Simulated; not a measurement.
Rows from a G0W0 calculation on BiTeI (P3m1) (G0W0 on LDA, plane waves, PAW; PAW set soft_1; 6×6×2 mesh, 717 empty bands, screening to 200 eV, PAW set soft_1 files), in eV. Spin-orbit coupling is left out.

```
row                       k  band  start       Σx  Σc at the solution      Vxc
  A  (0.000, 0.000, -0.500)    c2  8.858  -10.069              -3.351  -13.614
  B  (0.000, 0.000, -0.500)    v2  6.422  -16.269               1.073  -14.743
  C  (0.000, 0.000, -0.500)    c1  8.150  -10.029              -3.279  -13.486
  D  (0.000, 0.000, -0.500)    v1  7.037  -15.120               0.160  -14.650
```

Work out each quasiparticle level and how far it moved.

The quasiparticle equation reads E = start + Σx + Σc(E) − Vxc.

```
row  E (eV)  shift (eV)
  A   9.052      +0.194
  B   5.969      −0.453
  C   8.327      +0.177
  D   6.727      −0.310
```

The gap over the computed points goes from 1.11 eV to 1.60 eV.

Limits: not at the basis limit; no spin-orbit coupling; coarse k mesh.

Measured cost: 72 s on 1 × NVIDIA H100 80GB HBM3 (shared by up to 6 runs) with 3 threads of AMD EPYC 7R13 (Zen 3), shared host (G0W0, LDA, BiTeI, 3 atoms, k-mesh 6×6×2, cutoff 420 eV, 717 empty bands, screening cutoff 200 eV, contour deformation).

[Paths, hosts, dates, memory and timing lines, banners, echoed tables and standing remarks are left out of the program output.]

[Logs are printed without paths, hosts, clocks, repeated set-up lines and the standing remarks that a program may print on its own settings, such as how far it seeks lower states.]

[Runs of the session that timed out or met a known fault of the program may be left out.]

[Cells called generated may have been cut or substituted from an entry of the Crystallography Open Database or the Materials Project.]

[Hosts, paths, dates, database ids (printed as entryN), source tags and the programs' standing remarks are cut or masked in the printed files.]
